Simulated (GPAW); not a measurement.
An input for GPAW 26.7.0 (FeS2 (Pa-3)):

```python
import json
import numpy as np
from gpaw.mpi import world
from gpaw import GPAW

calc = GPAW('gs.gpw').fixed_density(kpts={'size': (4, 4, 4), 'gamma': True},
    nbands=159,
    convergence={'bands': 137},
    txt='nscf.txt')
calc.write('full.gpw', mode='all')
res = {}
kpts = calc.get_ibz_k_points()
res['kpts'] = kpts
res['eigenvalues'] = [calc.get_eigenvalues(kpt=k) for k in range(len(kpts))]
res['n_electrons'] = calc.get_number_of_electrons()

if world.rank == 0:
    with open('result.json', 'w') as f:
        json.dump(res, f, default=lambda x: x.tolist())
```

```sh
mpirun -n 4 gpaw python run.py
```

The stored states that it reads are on a 4×4×4 mesh. The structure is cubic, space group Pa-3 (No. 205). Conventional cell: a = 5.418 Å, b = 5.418 Å, c = 5.418 Å, α = 90.00°, β = 90.00°, γ = 90.00°. Nearest to Fe lie 6 S at 2.26 Å. S has 1 S at 2.16 Å and 3 Fe at 2.26 Å nearest. Farther neighbours and most contacts between anions are not listed.

Estimate wall time and host memory on 4 MPI ranks of Intel Xeon Platinum 8488C (Sapphire Rapids), shared host.

It took 94 s; on shared hardware allow 47 s to 3.1 min. Peak host memory was 1.4 GiB.

[Paths, hosts, dates, memory and timing lines, banners, echoed tables and standing remarks are left out of the program output.]

[Logs are printed without paths, hosts, clocks, repeated set-up lines and the standing remarks that a program may print on its own settings, such as how far it seeks lower states.]

[Runs of the session that timed out or met a known fault of the program may be left out.]

[Hosts, paths, dates, database ids (printed as entryN), source tags and the programs' standing remarks are cut or masked in the printed files.]
